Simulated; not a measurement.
# WO2 (model structure): convergence and level of theory in optics

Settings are changed, step by step, from a base run on WO2 (model structure). The structure is a model built here, which may or may not match a known phase.

Calculated with an electronic-structure code; DFT, PBE, plane-wave PAW, default files, scalar-relativistic, independent-particle optical response without local fields.

## 1. The starting structure

The cell holds 3 atoms: 1 W and 2 O. Its edges and angles: a = 2.580 Å, b = 2.580 Å, c = 28.871 Å, α = 90.0°, β = 90.0°, γ = 120.0°. All S replaced by O in a single layer of WS2. Vacuum lies along c. The height across the vacuum is the one that the program set for its solve, not the one typed.

## 2. Relaxation

The structure was built or cut out here, so it is relaxed before any spectrum is computed.

This step: DFT, PBE, plane-wave PAW, default files, scalar-relativistic, relaxation.

The input, input.yaml:

```yaml
crystal:
  lattice:
    - [2.57990323, 0.0, 0.0]
    - [-1.28995161, 2.23426173, 0.0]
    - [0.0, 0.0, 19.125]
  atoms:
    - { symbol: W, position: [0.0, 0.0, 0.5] }
    - { symbol: O, position: [0.33333333, 0.66666667, 0.43371811] }
    - { symbol: O, position: [0.33333333, 0.66666667, 0.56628189] }
  periodic: [true, true, false]
kpoints:
  mp_grid: { grid: [12, 12, 1] }
scf:
  occupations: { method: fermi_dirac, width: 0.05 }
hamiltonian:
  xc: pbe
  pseudopotentials: { kind: paw }
output:
  forces: true
  stress: true
relax:
  f_tol: 0.02
  max_steps: 50
  cell: {}
```

Started as:

```
dft run input.yaml --threads 4 --pin off --max-ram 8192MiB --backend cpu --events-out ev --progress --plain --runs-dir out
```

Numbers of over 12 decimals in the logs are rounded to 6 here.

The program printed:

```text
[...]
F+E_penalty+E_count = -11520.52035631 eV   max|allowed force component| = 3.792e-3 eV/Å   (the final SCF, on the basis selected at the relaxed cell)
  cell:  # Å, volume = 200.8265 Å³
    - [2.834116, -3.1711995996958588e-9, 0]
    - [-1.417058, 2.454416, 0]
    - [0, 0, 28.870564585]
  atoms:
    - { symbol: W, position: [-4.11193674528733e-18, 0, 0.331220] }
    - { symbol: O, position: [0.333333, 0.666667, 0.288416] }
    - { symbol: O, position: [0.333333, 0.666667, 0.374024] }
[key lines of the parts left out:]
SCF converged after 7 iterations
Free energy (F): -11520.520356 eV
Fermi energy:    -5.650908 eV
P = ½ c Tr σ = 0.0277 N/m
```

It took 21 s on 4 threads of Intel Xeon Platinum 8488C (Sapphire Rapids), shared host; peak memory 0.49 GiB; 48 s of CPU time.

With the open boundary the program solves in a cell lengthened to 28.9 Å along the normal; volumes below are of that cell.

The steps of the relaxation:

```tsv
step	energy less that of the first step (eV)	largest force component (eV/Å)	volume (Å³)
1	0.0000	1.7938	166.42
2	-1.2121	0.5116	183.12
3	-1.4877	0.1681	195.07
4	-1.4997	0.0433	198.21
5	-1.4997	0.0066	198.57
6*	-1.5861	0.0210	198.57
7	-1.5893	0.0018	200.55
8	-1.5892	0.0034	200.83
9*	-1.5911	0.0038	200.83
```

Relaxation steps marked * repeat the geometry before them on a plane-wave basis chosen anew for their cell, so energy and pressure can jump there.

The run keeps the 12 symmetry operations that it works with, so distortions that break them were not tested.

```tsv
cell as run	before	after	change
a (Å)	2.580	2.834	+9.9 %
b (Å)	2.580	2.834	+9.9 %
```

The atoms that moved most (Å, along periodic axes as changes of fractional coordinates times the final cell, across vacuum about the mean position):

```tsv
atom	dx	dy	dz	length
O2	0.000	0.000	0.032	0.032
O3	0.000	0.000	-0.032	0.032
```

The relaxed structure:

```cif
data_structure
_symmetry_space_group_name_H-M 'P 1'
_symmetry_Int_Tables_number 1
_cell_length_a 2.8341
_cell_length_b 2.8341
_cell_length_c 28.8706
_cell_angle_alpha 90.000
_cell_angle_beta 90.000
_cell_angle_gamma 120.000
_cell_volume 200.83
loop_
_atom_site_label
_atom_site_type_symbol
_atom_site_fract_x
_atom_site_fract_y
_atom_site_fract_z
_atom_site_occupancy
W1 W 0.00000 0.00000 0.33122 1
O2 O 0.33333 0.66667 0.28842 1
O3 O 0.33333 0.66667 0.37402 1
```

The relaxation ends with a largest force component of 0.0038 eV/Å.

## 3. Spectrum

The spectrum is a sum over vertical transitions between filled and empty bands at the fixed density, so many empty bands are needed.

This step: DFT, PBE, plane-wave PAW, default files, scalar-relativistic, independent-particle optical response without local fields.

The input, input.yaml:

```yaml
crystal:
  lattice:
    - [2.8341158593, -3.2e-09, 0.0]
    - [-1.4170579269, 2.454416333, 0.0]
    - [0.0, 0.0, 17.47]
  atoms:
    - { symbol: W, position: [0.0, 0.0, 0.5] }
    - { symbol: O, position: [0.3333333333, 0.6666666667, 0.4292631814] }
    - { symbol: O, position: [0.3333333333, 0.6666666667, 0.5707368186] }
kpoints:
  mp_grid: { grid: [11, 11, 1] }
scf:
  occupations: { method: fixed }
hamiltonian:
  xc: pbe
  pseudopotentials: { kind: paw }
output:
  optics:
    e_range: [0, 15]
    de: 0.05
    sigma: 0.15
    nscf_kmesh: { grid: [21, 21, 1] }
    bands: { spectra_wanted_up_to: 15 }
```

The program printed:

```text
[...]
Crystal: 3 atoms, lattice volume = 121.523 Å³
Basis set: ecut = 420 eV, 2387 PW (Γ)
Bands: 17, of which v1, the nominal top of the filled ones, is band 13 counted from 1 (12 counted from 0)
[...]
k-points: 16 of 121 (time reversal used)
[...]
SCF 1 converged in 9 iterations: F = -11520.520329 eV  dr2 = 8.41e-12
[...]
SCF converged after 9 iterations
Free energy (F): -11520.520329 eV
[...]
Fermi energy:    -0.824819 eV
[...]
(head of the table of spectra)
# eps_inf(xx yy zz) = 4.096289 4.096289 2.143560
# eps_inf_bands = all
# eps_inf_summed_bands(xx yy zz) = 4.049681 4.049681 2.091354
# eps_inf_completed(xx yy zz) = 4.096289 4.096289 2.143560
# k_sum = mesh_cells
# eps2_relative_error = 0.0006
# eps_inf_relative_error = 0.0040
# f_sum_n_eff(xx yy zz) = 16.998219 16.998219 16.741506 of n_electrons = 26.000000
# f_sum_n_eff_momentum_only(xx yy zz) = 14.590458 14.590458 14.376124
# n_bands = 38
# n_bands_set_by = photon_energy
# valid_up_to_ev = 20.022143
# evaluated_top_ev = 104.700000
# all_electron_strengths = true
# band_completion = completed
# lanczos_steps = 9
# wanted_up_to_ev = 15.000000
# change_inside_cells = 0.0016 (estimated)
```

Run time: 24 s. Hardware: 4 threads; peak memory 0.82 GiB; 69 s of CPU time.

Read-outs, printed or worked out from the files:

- static polarisability along x: 4.305 Å
- onset (0.5 % absorbance, or the direct gap if higher): 1.902 eV
- strongest absorbance peak: 8.911 eV
- peak absorbance: 23.40 %
- least direct gap on the mesh: 1.902 eV
- bands summed: 38
- spectra valid up to: 20.02 eV
- program's estimate of the k-sum error in Im epsilon: 0.06 %
- electrons in the f-sum: 17.00

The absorbance of the free sheet, E ∥ x or y has structure finer than the step of the table below, so its rows give means over 0.5 eV, whole bins alone (the curve runs from 0 to 15 eV). Peaks (eV: height): 4.65: 20.2, 5.95: 10.4, 7.70: 19.2, 8.90: 23.4.

Table of absorbance of the free sheet, E ∥ x or y by photon energy; means over each step:

```tsv
photon energy (eV)	absorbance of the free sheet, E ∥ x or y (%)
1.0	0
1.5	0.0370
2.0	3.24
2.5	4.11
3.0	6.67
3.5	9.16
4.0	11.1
4.5	17.0
5.0	10.5
5.5	6.14
6.0	8.50
6.5	4.26
7.0	7.43
7.5	16.4
8.0	16.9
8.5	18.4
9.0	20.5
9.5	13.5
10.0	10.2
10.5	6.73
11.0	5.36
11.5	5.07
12.0	4.25
12.5	4.06
13.0	3.38
13.5	3.24
14.0	3.14
14.5	3.42
```

## 4. Line width, 0.3 eV

The broadening is typed; it stands in for lifetimes and for the finite mesh, and it sets peak heights.

input.yaml, as its differences from that of step 3:

```diff
@@ -20,3 +20,3 @@
     de: 0.05
-    sigma: 0.15
+    sigma: 0.3
     nscf_kmesh: { grid: [21, 21, 1] }
```

The program printed:

```text
[...]
Crystal: 3 atoms, lattice volume = 121.523 Å³
Basis set: ecut = 420 eV, 2387 PW (Γ)
Bands: 17, of which v1, the nominal top of the filled ones, is band 13 counted from 1 (12 counted from 0)
[...]
k-points: 16 of 121 (time reversal used)
[...]
SCF 1 converged in 9 iterations: F = -11520.520329 eV  dr2 = 8.41e-12
[...]
SCF converged after 9 iterations
Free energy (F): -11520.520329 eV
[...]
Fermi energy:    -0.824819 eV
[...]
(head of the table of spectra)
# eps_inf(xx yy zz) = 4.104094 4.104094 2.143859
# eps_inf_bands = all
# eps_inf_summed_bands(xx yy zz) = 4.061335 4.061335 2.096947
# eps_inf_completed(xx yy zz) = 4.104094 4.104094 2.143859
# k_sum = mesh_cells
# eps2_relative_error = 0.0075
# eps_inf_relative_error = 0.0041
# f_sum_n_eff(xx yy zz) = 17.254982 17.254982 17.076626 of n_electrons = 26.000000
# f_sum_n_eff_momentum_only(xx yy zz) = 14.790211 14.790211 14.633055
# n_bands = 40
# n_bands_set_by = photon_energy
# valid_up_to_ev = 20.520460
# evaluated_top_ev = 105.750000
# all_electron_strengths = true
# band_completion = completed
# lanczos_steps = 8
# wanted_up_to_ev = 15.000000
# change_inside_cells = 0.0015 (estimated)
```

The job ended after 25 s (4 threads; peak memory 0.77 GiB).

Read-outs, printed or worked out from the files:

- static polarisability along x: 4.315 Å
- strongest absorbance peak: 8.857 eV
- peak absorbance: 21.17 %
- bands summed: 40
- spectra valid up to: 20.52 eV
- program's estimate of the k-sum error in Im epsilon: 0.75 %
- electrons in the f-sum: 17.25

The absorbance of the free sheet has structure finer than the step of the table below, so its rows give means over 0.5 eV, whole bins alone (the curve runs from 0 to 15 eV). Peaks (eV: height): base run 4.65: 20.2, 5.95: 10.4, 7.70: 19.2, 8.90: 23.4; line width, 0.3 eV 4.60: 16.9, 8.85: 21.2.

The runs together. Table of absorbance of the free sheet by photon energy; means over each step:

```tsv
photon energy (eV)	base run (%)	line width, 0.3 eV (%)
1.0	0	4.6e-4
1.5	0.0370	0.260
2.0	3.24	2.93
2.5	4.11	4.27
3.0	6.67	6.61
3.5	9.16	9.13
4.0	11.1	11.3
4.5	17.0	15.8
5.0	10.5	11.4
5.5	6.14	6.89
6.0	8.50	7.67
6.5	4.26	4.92
7.0	7.43	7.96
7.5	16.4	15.8
8.0	16.9	17.1
8.5	18.4	18.6
9.0	20.5	19.8
9.5	13.5	13.9
10.0	10.2	10.2
10.5	6.73	6.95
11.0	5.36	5.45
11.5	5.07	5.01
12.0	4.25	4.35
12.5	4.06	4.00
13.0	3.38	3.42
13.5	3.24	3.24
14.0	3.14	3.17
14.5	3.42	3.43
```

The static polarisability goes from 4.30 to 4.32 Å, the least direct gap stays at 1.90 eV, the onset stays at 1.90 eV and the strongest peak goes from 8.91 to 8.86 eV, at about the same cost.

## 5. Scissors of 0.8 eV

A scissors shift moves all empty bands up rigidly, as a cheap stand-in for the quasiparticle correction.

input.yaml, as its differences from that of step 4:

```diff
@@ -20,3 +20,4 @@
     de: 0.05
-    sigma: 0.3
+    sigma: 0.15
+    scissors: 0.8
     nscf_kmesh: { grid: [21, 21, 1] }
```

The program printed:

```text
[...]
Crystal: 3 atoms, lattice volume = 121.523 Å³
Basis set: ecut = 420 eV, 2387 PW (Γ)
Bands: 17, of which v1, the nominal top of the filled ones, is band 13 counted from 1 (12 counted from 0)
[...]
k-points: 16 of 121 (time reversal used)
[...]
SCF 1 converged in 9 iterations: F = -11520.520329 eV  dr2 = 8.41e-12
[...]
SCF converged after 9 iterations
Free energy (F): -11520.520329 eV
[...]
Fermi energy:    -0.824819 eV
[...]
(head of the table of spectra)
# eps_inf(xx yy zz) = 3.616584 3.616584 2.056309
# eps_inf_bands = all
# eps_inf_summed_bands(xx yy zz) = 3.567146 3.567146 1.999119
# eps_inf_completed(xx yy zz) = 3.616584 3.616584 2.056309
# k_sum = mesh_cells
# eps2_relative_error = 0.0006
# eps_inf_relative_error = 0.0041
# f_sum_n_eff(xx yy zz) = 16.747732 16.747732 16.366267 of n_electrons = 26.000000
# f_sum_n_eff_momentum_only(xx yy zz) = 14.398657 14.398657 14.069901
# n_bands = 36
# n_bands_set_by = photon_energy
# valid_up_to_ev = 19.412590
# evaluated_top_ev = 102.250000
# all_electron_strengths = true
# band_completion = completed
# lanczos_steps = 9
# wanted_up_to_ev = 15.000000
# change_inside_cells = 0.0018 (estimated)
```

Elapsed: 54 s, on 4 threads; peak memory 0.84 GiB.

Read-outs, printed or worked out from the files:

```
static polarisability along x                         : 3.638 Å
onset (0.5 % absorbance, or the direct gap if higher) : 2.702 eV
strongest absorbance peak                             : 9.710 eV
peak absorbance                                       : 24.89 %
least direct gap on the mesh                          : 2.702 eV
bands summed                                          : 36
spectra valid up to                                   : 19.41 eV
program's estimate of the k-sum error in Im epsilon   : 0.06 %
electrons in the f-sum                                : 16.75
```

The absorbance of the free sheet has structure finer than the step of the table below, so its rows give means over 0.5 eV, whole bins alone (the curve runs from 0 to 15 eV). Peaks (eV: height): base run 4.65: 20.2, 5.95: 10.4, 7.70: 19.2, 8.90: 23.4; scissors of 0.8 eV 5.45: 22.8, 6.75: 11.6, 8.50: 20.7, 9.70: 24.9.

The runs together. The absorbance of the free sheet by photon energy; means over each step:

```tsv
photon energy (eV)	base run (%)	scissors of 0.8 eV (%)
1.0	0	0
1.5	0.0370	0
2.0	3.24	0
2.5	4.11	0.986
3.0	6.67	5.74
3.5	9.16	5.50
4.0	11.1	10.2
4.5	17.0	11.5
5.0	10.5	14.9
5.5	6.14	18.6
6.0	8.50	9.45
6.5	4.26	7.38
7.0	7.43	7.73
7.5	16.4	4.87
8.0	16.9	12.3
8.5	18.4	19.4
9.0	20.5	17.7
9.5	13.5	22.1
10.0	10.2	18.5
10.5	6.73	12.8
11.0	5.36	9.47
11.5	5.07	6.34
12.0	4.25	5.61
12.5	4.06	5.03
13.0	3.38	4.50
13.5	3.24	3.90
14.0	3.14	3.54
14.5	3.42	3.35
```

The static polarisability goes from 4.30 to 3.64 Å, the least direct gap goes from 1.90 to 2.70 eV, the onset goes from 1.90 to 2.70 eV and the strongest peak goes from 8.91 to 9.71 eV, at 2.3 times the base run's time.

## 6. A changed input

In this try the input is made faulty on purpose, to show what that does.

input.yaml, as its differences from that of step 5:

```diff
@@ -12,3 +12,4 @@
 scf:
-  occupations: { method: fixed }
+  occupations: { method: fermi_dirac, width: 1.0 }
+  max_iter: 50
 hamiltonian:
@@ -21,3 +22,2 @@
     sigma: 0.15
-    scissors: 0.8
     nscf_kmesh: { grid: [21, 21, 1] }
```

The program printed:

```text
band count auto-derived: 33 (N_el = 26.0; filled up to band 13; 17 by the electrons, moments and atoms)
[...]
Crystal: 3 atoms, lattice volume = 121.523 Å³
Basis set: ecut = 420 eV, 2387 PW (Γ)
Bands: 33, of which v1, the nominal top of the filled ones, is band 13 counted from 1 (12 counted from 0)
Symmetry: 12 space group operations
[...]
k-points: 16 of 121 (time reversal used)
[...]
SCF iter   1: F=—  HF=-11521.415414 eV  |F-HF|=—  |Δ(HF+E_count)|=         —  Δρ=1.03e-2  dr2=2.24e-1  ethr=1.77e-3  ⟨swp⟩=9.4  Hψ=3211  notcnv=0
[...]
SCF iter   9: F=-11521.378559 eV  HF=-11521.378559 eV  |F-HF|=3.64e-12  |Δ(HF+E_count)|=   1.25e-8  Δρ=2.83e-8  dr2=7.47e-13  ethr=1.00e-12  ⟨swp⟩=10.3  Hψ=2400  notcnv=0
SCF 1 converged in 9 iterations: F = -11521.378559 eV  dr2 = 7.47e-13
[...]
NSCF: frozen V_eff on 48 k-points
WARN: output.optics: on 1 of the rows wanted, those up to 15.000 eV, the energy-loss function is not bounded in the bands left out, and is left empty along some axis. In full: what the bands over the 92 summed would add to eps1, eps2 and the energy-loss function is held between a lower and an upper bound (5 Lanczos steps). eps1, eps2 and their loss function (loss_summed_bands) are given on every row as the summed ban [...]
SCF converged after 9 iterations
Free energy (F): -11521.378559 eV
[...]
Internal energy: -11518.615848 eV  (E = F + TS)
E sigma→0 (E₀):  -11519.997203 eV
Entropy (-TS):   -2.762711 eV (-920.904 meV/atom)
Fermi energy:    -0.662434 eV
[...]
--- Band table (eV; the first three rows and the last of 16) ---
  k-point 0: bands = [... 9 lower, -5.3265, -5.3265, -4.4207, -0.8097, 1.1156, 1.1156, 2.0339, 2.1855, ... 16 higher]
  k-point 1: bands = [... 9 lower, -5.6415, -5.4840, -4.2354, -1.0888, 1.1596, 1.2709, 2.0396, 2.4019, ... 16 higher]
  k-point 2: bands = [... 9 lower, -6.1490, -5.8683, -4.1073, -1.8171, 1.3341, 1.6571, 1.9566, 2.9391, ... 16 higher]
  k-point 15: bands = [... 9 lower, -6.1963, -5.4213, -4.7012, -2.4284, 0.8051, 3.5909, 3.7399, 4.2710, ... 16 higher]
```

It took 1.8 min on 4 threads; peak memory 1.3 GiB; 4.8 min of CPU time.

The column dr2 measures how far the density is from self-consistency, as an energy; F and HF (Harris–Foulkes) agree once it is small.

The run finished. A setting was moved off its sound value on purpose, so it serves as a test and not as the result.

The fault put into the input: a smearing of electronvolts (scf.occupations = {"method": "fermi_dirac", "width": 1.0}).

The cure is to go back to the base run's input.

The strongest peak goes from 8.91 to 9.01 eV, at 4.5 times the base run's time.

The runs together. Absorbance of the free sheet against photon energy; read off at these points:

```tsv
photon energy (eV)	sound run (%)	this run (%)
0.00	0	-
0.50	0	0.585
1.00	0	0.517
1.50	3.2e-4	0.676
2.00	3.98	2.01
2.50	4.07	3.08
3.00	6.98	4.46
3.50	9.10	6.68
4.00	11.0	9.49
4.50	17.1	14.6
4.65	20.2	17.6
4.70	20.0	18.0
5.00	7.90	6.28
5.50	5.66	6.07
6.00	10.4	8.78
6.50	4.22	3.97
7.00	6.03	4.90
7.50	16.4	13.6
7.70	19.2	17.2
8.00	16.5	16.4
8.50	18.3	16.2
8.90	23.4	22.3
9.00	22.1	23.3
9.50	13.4	13.6
10.00	10.6	10.7
10.50	6.62	7.09
11.00	5.28	5.47
11.50	5.10	5.59
12.00	4.14	4.63
12.50	4.18	4.06
13.00	3.39	3.56
13.50	3.24	3.55
14.00	3.11	3.67
14.50	3.42	3.75
15.00	3.84	3.93
```

## 7. Functional PBEsol

The cell stays as it is, so only the potential changes with the functional.

This step: DFT, PBEsol, plane-wave PAW, default files, scalar-relativistic, independent-particle optical response without local fields.

input.yaml, as its differences from that of step 6:

```diff
@@ -12,6 +12,5 @@
 scf:
-  occupations: { method: fermi_dirac, width: 1.0 }
-  max_iter: 50
+  occupations: { method: fixed }
 hamiltonian:
-  xc: pbe
+  xc: pbesol
   pseudopotentials: { kind: paw }
```

The program printed:

```text
[...]
Crystal: 3 atoms, lattice volume = 121.523 Å³
Basis set: ecut = 420 eV, 2387 PW (Γ)
Bands: 17, of which v1, the nominal top of the filled ones, is band 13 counted from 1 (12 counted from 0)
[...]
k-points: 16 of 121 (time reversal used)
[...]
SCF 1 converged in 10 iterations: F = -11379.177383 eV  dr2 = 1.86e-12
[...]
SCF converged after 10 iterations
Free energy (F): -11379.177383 eV
[...]
Fermi energy:    -0.875270 eV
[...]
(head of the table of spectra)
# eps_inf(xx yy zz) = 4.125798 4.125798 2.149328
# eps_inf_bands = all
# eps_inf_summed_bands(xx yy zz) = 4.079764 4.079764 2.097659
# eps_inf_completed(xx yy zz) = 4.125798 4.125798 2.149328
# k_sum = mesh_cells
# eps2_relative_error = 0.0006
# eps_inf_relative_error = 0.0040
# f_sum_n_eff(xx yy zz) = 17.079840 17.079840 16.819453 of n_electrons = 26.000000
# f_sum_n_eff_momentum_only(xx yy zz) = 14.683512 14.683512 14.463165
# n_bands = 38
# n_bands_set_by = photon_energy
# valid_up_to_ev = 20.082613
# evaluated_top_ev = 104.650000
# all_electron_strengths = true
# band_completion = completed
# lanczos_steps = 9
# wanted_up_to_ev = 15.000000
# change_inside_cells = 0.0016 (estimated)
```

It took 24 s on 4 threads; peak memory 0.85 GiB; 66 s of CPU time.

Numbers from this step:

| Item | Value |
| --- | --- |
| static polarisability along x | 4.346 Å |
| onset (0.5 % absorbance, or the direct gap if higher) | 1.877 eV |
| strongest absorbance peak | 8.907 eV |
| peak absorbance | 23.50 % |
| least direct gap on the mesh | 1.877 eV |
| bands summed | 38 |
| spectra valid up to | 20.08 eV |
| electrons in the f-sum | 17.08 |

(Continued in part 2 of 2.)

[Logs are printed without paths, hosts, clocks, repeated set-up lines and the standing remarks that a program may print on its own settings, such as how far it seeks lower states.]

[Hosts, paths, dates, database ids (printed as entryN), source tags and the programs' standing remarks are cut or masked in the printed files.]
